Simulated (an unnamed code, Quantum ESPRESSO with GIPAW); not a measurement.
# C_Q, η_Q and the second-order shift of 33S in YSF

A plane-wave PAW calculation (LDA, the unnamed code) gives this electric field gradient, in 10²¹ V/m² and Cartesian axes, at one S site of YSF (atom 3; bound to Y5; site symmetry 4mm):

```
      1.3426        0.0000        0.0000
      0.0000        1.3426        0.0000
      0.0000        0.0000       -2.6853
```

33S has spin 3/2, Q = -0.0694 barn and |γ|/2π = 3.2717 MHz/T. The cell is the P4/nmm form of a database entry, atoms relaxed, static and at 0 K. 

**Task.** Find C_Q, η_Q and ν_Q, and the shift and width of the central transition under fast MAS at 9.4 T and 20 T.

1. The tensor is symmetric and traceless. Its eigenvalues, ordered by size, are V_xx = 1.3426, V_yy = 1.3426 and V_zz = -2.6853.

2. η_Q = (V_xx − V_yy)/V_zz = 0.000.

3. C_Q = eQV_zz/h. One unit of 10²¹ V/m² with one barn gives 24.18 MHz, so C_Q = 24.18 × −0.0694 × −2.6853 = 4.506 MHz. A spectrum shows its size, not its sign.

4. ν_Q = 3C_Q/[2I(2I−1)] = 2.253 MHz in size, and P_Q = |C_Q|√(1 + η²/3) = 4.506 MHz.

5. The resonances lie at ν0 = 30.75 and 65.43 MHz, so ν_Q/ν0 is 0.073 at most and second order holds. The centre of gravity moves by δ_Q = −(3/40)(P_Q/ν0)² F × 10⁶ ppm, with F = [I(I+1) − 3/4]/[I²(2I−1)²] = 0.3333: -537 ppm at 9.4 T and -119 ppm at 20 T.

6. Summing the second-order term over orientations gives a full width of 1150 ppm (35 kHz) and 254 ppm (17 kHz). In ppm both fall as 1/B²: (9.4/20)² = 0.221. The spinning rate must pass the static width for this shape to show cleanly.

Run time: 1.9 s on 4 threads of Arm Neoverse V2, shared host (unnamed code, SCF and fields at the nuclei, LDA, YSF, 6 atoms, k-mesh 9×9×5, cutoff 420 eV).

[Banner, clock, file and message-heading lines were taken out of the pw.x and gipaw.x logs.]

[Logs are printed without paths, hosts, clocks, repeated set-up lines and the standing remarks that a program may print on its own settings, such as how far it seeks lower states.]

[Hosts, paths, dates, database ids (printed as entryN), source tags and the programs' standing remarks are cut or masked in the printed files.]

[This study's Quantum ESPRESSO runs used a patched development version (8.0dev).]
